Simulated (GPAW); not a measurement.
## Cost against accuracy in the optics of BN (Qingsongite)

Aim: to see which settings the spectrum of BN (Qingsongite) depends on, and what each costs.

Program: GPAW 26.7.0. Level of theory: DFT, LDA, plane-wave PAW (GPAW data sets), scalar-relativistic, RPA, optical limit. Results are calculated unless marked as measured.

Report form: the programs' logs are mostly left out.

### 1. The structure

The structure is cubic, space group F-43m (No. 216). Conventional cell: a = 3.615 Å, b = 3.615 Å, c = 3.615 Å, α = 90.00°, β = 90.00°, γ = 90.00°. N has 4 B at 1.57 Å nearest. Nearest to B lie 4 N at 1.57 Å. Farther neighbours and most contacts between anions are not listed.

Structure file:

```
N B
1.0
     0.00000    1.80750    1.80750
     1.80750    0.00000    1.80750
     1.80750    1.80750    0.00000
N B
1 1
Direct
  0.75000 0.75000 0.75000
  0.00000 0.00000 0.00000
```

### 2. Ground state

First the ground state: is it a metal or has it a gap?

This step: DFT, LDA, plane-wave PAW (GPAW data sets), scalar-relativistic, ground state (GPAW 26.7.0).

The input, gs.py:

```python
from ase import Atoms
from ase.dft.bandgap import bandgap
from gpaw import GPAW, PW, FermiDirac

atoms = Atoms(['N', 'B'],
              cell=[[0.000000000000, 1.807500000000, 1.807500000000],
                    [1.807500000000, 0.000000000000, 1.807500000000],
                    [1.807500000000, 1.807500000000, 0.000000000000]],
              scaled_positions=[[0.750000000000, 0.750000000000, 0.750000000000],
                                [0.000000000000, 0.000000000000, 0.000000000000]],
              pbc=[True, True, True])
atoms.calc = GPAW(mode=PW(500), xc='LDA', kpts={'size': (11, 11, 11), 'gamma': True},
                  occupations=FermiDirac(0.05), maxiter=150, txt='gs.txt')
print('energy (eV)', atoms.get_potential_energy())
print('Fermi level (eV)', atoms.calc.get_fermi_level())
print('valence electrons', atoms.calc.get_number_of_electrons())
print('gap (eV)', bandgap(atoms.calc, output=None)[0])
print('direct gap (eV)', bandgap(atoms.calc, direct=True, output=None)[0])
atoms.calc.write('gs.gpw')
```

Command:

```sh
$ OMP_NUM_THREADS=1 python gs.py
```

The job ended after 3.6 s (1 thread of Intel Xeon 6975P-C (Granite Rapids), shared host; peak memory 0.12 GiB).

This step gave:

* energy: -18.83 eV
* Fermi energy: 12.08 eV
* gap on the k-mesh: 4.390 eV
* direct gap on the mesh: 8.657 eV
* electrons: 8

There is a gap, 4.39 eV on this mesh (points off the mesh can give less), so no carriers' term is needed.

### 3. Bands for the response

At the fixed density, many empty bands are solved on the mesh of the response, since the spectrum sums over them.

This step: DFT, LDA, plane-wave PAW (GPAW data sets), scalar-relativistic, bands at fixed density (GPAW 26.7.0).

The input, nscf.py:

```python
from ase.dft.bandgap import bandgap
from gpaw import GPAW, FermiDirac

calc = GPAW('gs.gpw').fixed_density(kpts={'size': (24, 24, 24), 'gamma': True}, nbands=20, convergence={'bands': 14},
                                    occupations=FermiDirac(0.001), txt='nscf.txt')
print('gap (eV)', bandgap(calc, output=None)[0])
print('direct gap (eV)', bandgap(calc, direct=True, output=None)[0])
print('top band over the Fermi level (eV)', min(calc.get_eigenvalues(kpt=k)[13] for k in range(len(calc.get_ibz_k_points()))) - calc.get_fermi_level())
calc.write('full.gpw', mode='all')
```

Command:

```sh
$ OMP_NUM_THREADS=1 python nscf.py
```

Wall time 24 s (1 thread); peak memory 0.19 GiB.

Read-outs, printed or worked out from the files:

- gap on the k-mesh: 4.285 eV

### 4. Dielectric function, RPA

Transitions between filled and empty bands, summed over the zone, give the optical response, so mesh, band count and broadening shape it.

The induced potential is part of this response.

This step: DFT, LDA, plane-wave PAW (GPAW data sets), scalar-relativistic, RPA, optical limit (GPAW 26.7.0).

The input, df.py:

```python
from gpaw.response.df import DielectricFunction

df = DielectricFunction('full.gpw', frequencies={'type': 'nonlinear', 'domega0': 0.03, 'omega2': 8},
                        ecut=50,
                        eta=0.15,
                        nbands=14,
                        txt='df.txt')
for direction in ['x']:
    df.get_dielectric_function(xc='RPA', direction=direction, filename=f'df_{direction}.csv')
```

Command:

```sh
$ OMP_NUM_THREADS=1 python df.py
```

Wall time 4.7 s (1 thread); peak memory 0.22 GiB.

Numbers from this step:

- electronic dielectric constant ε∞, mean over x, y and z (by symmetry where fewer were run): 4.580
- main peak of Im epsilon, first axis: 11.99 eV

Values under the direct gap are tails of Lorentzian lines. Table of Im ε, E ∥ x by photon energy; read off at these points:

```
photon energy (eV)  Im ε, E ∥ x
               0.0            0
               1.0      0.00707
               2.0       0.0148
               3.0       0.0241
               4.0       0.0363
               5.0       0.0539
               6.0       0.0825
               7.0        0.138
               8.0        0.299
               9.0         2.40
              10.0         7.00
              11.0         9.55
              12.0         14.2
              13.0         8.06
              14.0         5.68
              14.5         6.52
              15.0         5.24
              16.0         4.31
              17.0         2.70
              18.0         2.08
              19.0         1.64
```

The Im ε, E ∥ x has its highest peak at 12.0 eV. 

### 5. Local-field cutoff, 20 eV

The size of the dielectric matrix is changed.

df.py, as its differences from that of step 4:

```diff
@@ -3,3 +3,3 @@
 df = DielectricFunction('full.gpw', frequencies={'type': 'nonlinear', 'domega0': 0.03, 'omega2': 8},
-                        ecut=50,
+                        ecut=20,
                         eta=0.15,
```

Command:

```sh
$ OMP_NUM_THREADS=1 python df.py
```

Elapsed: 5 s, on 1 thread; peak memory 0.21 GiB.

Numbers from this step:

| Item | Value |
| --- | --- |
| electronic dielectric constant ε∞, mean over x, y and z (by symmetry where fewer were run) | 4.760 |
| main peak of Im epsilon, first axis | 11.95 eV |

The local-field cutoff is low, so local fields may not be converged.

The runs together. The Im ε by photon energy; read off at these points:

```
photon energy (eV)  base run  local-field cutoff, 20 eV
               0.0         0                          0
               1.0   0.00707                    0.00760
               2.0    0.0148                     0.0159
               3.0    0.0241                     0.0260
               4.0    0.0363                     0.0391
               5.0    0.0539                     0.0583
               6.0    0.0825                     0.0896
               7.0     0.138                      0.151
               8.0     0.299                      0.330
               9.0      2.40                       2.72
              10.0      7.00                       7.77
              11.0      9.55                       10.5
              12.0      14.2                       15.4
              13.0      8.06                       8.37
              14.0      5.68                       5.96
              14.5      6.52                       6.80
              15.0      5.24                       5.32
              16.0      4.31                       4.18
              17.0      2.70                       2.59
              18.0      2.08                       1.96
              19.0      1.64                       1.56
```

ε∞ goes from 4.58 to 4.76 and the main peak stays at 12.0 eV, at about the same cost with the bands' step included (this step alone took 5 s, against 4.7 s).

### 6. Bootstrap kernel with scissors of 1.5 eV

The bootstrap kernel takes its long-range strength from the dielectric function itself, with no typed parameter.

This step: DFT, LDA, plane-wave PAW (GPAW data sets), scalar-relativistic, linear-response TDDFT with the bootstrap kernel, optical limit (GPAW 26.7.0).

The input, df.py:

```python
from gpaw.response.df import DielectricFunction

df = DielectricFunction('full.gpw', frequencies={'type': 'nonlinear', 'domega0': 0.03, 'omega2': 8},
                        ecut=50,
                        eta=0.15,
                        nbands=14,
                        eshift=1.5,
                        txt='df.txt')
for direction in ['x']:
    df.get_dielectric_function(xc='Bootstrap', direction=direction, filename=f'df_{direction}.csv')
```

Command:

```sh
$ OMP_NUM_THREADS=1 python df.py
```

It took 5.8 s on 1 thread; peak memory 0.22 GiB.

Read-outs, printed or worked out from the files:

| Item | Value |
| --- | --- |
| electronic dielectric constant ε∞, mean over x, y and z (by symmetry where fewer were run) | 4.989 |
| main peak of Im epsilon, first axis | 11.03 eV |

The runs together. Table of Im ε by photon energy; read off at these points:

```
photon energy (eV)  base run  bootstrap kernel with scissors of 1.5 eV
               0.0         0                                         0
               0.5   0.00350                                   0.00376
               1.0   0.00707                                   0.00760
               1.5    0.0108                                    0.0116
               2.0    0.0148                                    0.0159
               2.5    0.0192                                    0.0205
               3.0    0.0241                                    0.0256
               3.5    0.0297                                    0.0314
               4.0    0.0363                                    0.0381
               4.5    0.0442                                    0.0460
               5.0    0.0539                                    0.0555
               5.5    0.0662                                    0.0671
               6.0    0.0825                                    0.0818
               6.5     0.105                                     0.101
               7.0     0.138                                     0.127
               7.5     0.192                                     0.163
               8.0     0.299                                     0.217
               8.5     0.674                                     0.305
               9.0      2.40                                     0.466
               9.5      4.97                                     0.841
              10.0      7.00                                      2.54
              10.5      7.88                                      11.5
              11.0      9.55                                      20.3
              11.5      12.3                                      16.6
              12.0      14.2                                      15.3
              12.5      11.2                                      15.0
              13.0      8.06                                      12.7
              13.5      6.32                                      8.72
              14.0      5.68                                      5.82
              14.5      6.52                                      5.03
              15.0      5.24                                      3.85
              15.5      4.74                                      4.20
              16.0      4.31                                      4.34
              16.5      3.25                                      3.43
              17.0      2.70                                      3.08
              17.5      2.67                                      2.88
              18.0      2.08                                      2.11
              18.5      1.59                                      1.90
              19.0      1.64                                      1.88
              19.5      1.32                                      1.46
```

ε∞ goes from 4.58 to 4.99 and the main peak, at 12.0 eV before, now lies at 11.0 eV, at about the same cost with the bands' step included (this step alone took 5.8 s, against 4.7 s). Kernel and scissors change together here, so their effects are mixed.

### 7. Long-range kernel, α = 0.5 with scissors of 0.5 eV

The long-range kernel −α/q² adds an attraction of electron and hole with one typed parameter; it suits continuum excitons, not bound series.

This step: DFT, LDA, plane-wave PAW (GPAW data sets), scalar-relativistic, linear-response TDDFT with the long-range kernel, α = 0.5, optical limit (GPAW 26.7.0).

The input, df.py:

```python
from gpaw.response.df import DielectricFunction

df = DielectricFunction('full.gpw', frequencies={'type': 'nonlinear', 'domega0': 0.03, 'omega2': 8},
                        ecut=50,
                        eta=0.15,
                        nbands=14,
                        eshift=0.5,
                        txt='df.txt')
for direction in ['x']:
    df.get_dielectric_function(xc='LR0.5', direction=direction, filename=f'df_{direction}.csv')
```

Command:

```sh
$ OMP_NUM_THREADS=1 python df.py
```

Wall time 4.7 s (1 thread); peak memory 0.22 GiB.

Read-outs, printed or worked out from the files:

```
electronic dielectric constant ε∞, mean over x, y and z (by symmetry where fewer were run) : 5.002
main peak of Im epsilon, first axis                                                        : 11.60 eV
```

The runs together. The Im ε by photon energy; read off at these points:

```
photon energy (eV)  base run  long-range kernel, α = 0.5 with scissors of 0.5 eV
              0.00         0                                                   0
              0.50   0.00350                                             0.00415
              1.00   0.00707                                             0.00841
              1.50    0.0108                                              0.0129
              2.00    0.0148                                              0.0176
              2.50    0.0192                                              0.0229
              3.00    0.0241                                              0.0288
              3.50    0.0297                                              0.0355
              4.00    0.0363                                              0.0435
              4.50    0.0442                                              0.0530
              5.00    0.0539                                              0.0648
              5.50    0.0662                                              0.0798
              6.00    0.0825                                              0.0995
              6.50     0.105                                               0.126
              7.00     0.138                                               0.166
              7.50     0.192                                               0.226
              8.00     0.299                                               0.332
              8.50     0.674                                               0.560
              9.00      2.40                                                1.47
              9.50      4.97                                                6.07
             10.00      7.00                                                12.6
             10.50      7.88                                                13.5
             11.00      9.55                                                13.6
             11.50      12.3                                                14.9
             11.63      13.3                                                15.1
             12.00      14.2                                                14.8
             12.50      11.2                                                11.4
             13.00      8.06                                                7.49
             13.50      6.32                                                6.04
             14.00      5.68                                                4.59
             14.50      6.52                                                4.76
             15.00      5.24                                                5.05
             15.50      4.74                                                3.99
             16.00      4.31                                                3.57
             16.50      3.25                                                3.30
             17.00      2.70                                                2.43
             17.50      2.67                                                2.14
             18.00      2.08                                                2.11
             18.50      1.59                                                1.64
             19.00      1.64                                                1.29
             19.50      1.32                                                1.36
```

ε∞ goes from 4.58 to 5.00 and the main peak goes from 12.0 to 11.6 eV, at about the same cost with the bands' step included (this step alone took 4.7 s, against 4.7 s). Kernel and scissors change together here, so their effects are mixed.

### 8. Coarser mesh, 16×16×16

The spectrum is a sum over the zone, so the mesh is the first thing to converge.

This step: DFT, LDA, plane-wave PAW (GPAW data sets), scalar-relativistic, bands at fixed density (GPAW 26.7.0).

nscf.py, as its differences from that of step 3:

```diff
@@ -3,3 +3,3 @@
 
-calc = GPAW('gs.gpw').fixed_density(kpts={'size': (24, 24, 24), 'gamma': True}, nbands=20, convergence={'bands': 14},
+calc = GPAW('gs.gpw').fixed_density(kpts={'size': (16, 16, 16), 'gamma': True}, nbands=20, convergence={'bands': 14},
                                     occupations=FermiDirac(0.001), txt='nscf.txt')
```

Command:

```sh
$ OMP_NUM_THREADS=1 python nscf.py
```

Wall time 10 s (1 thread); peak memory 0.15 GiB.

Against step 3 (now k-mesh 16×16×16), the gap on the k-mesh stays at 4.29 eV.

(Continued in part 2 of 2.)

[Machine, clock and banner lines and Python warnings are left out of the logs.]

[Logs are printed without paths, hosts, clocks, repeated set-up lines and the standing remarks that a program may print on its own settings, such as how far it seeks lower states.]

[Hosts, paths, dates, database ids (printed as entryN), source tags and the programs' standing remarks are cut or masked in the printed files.]
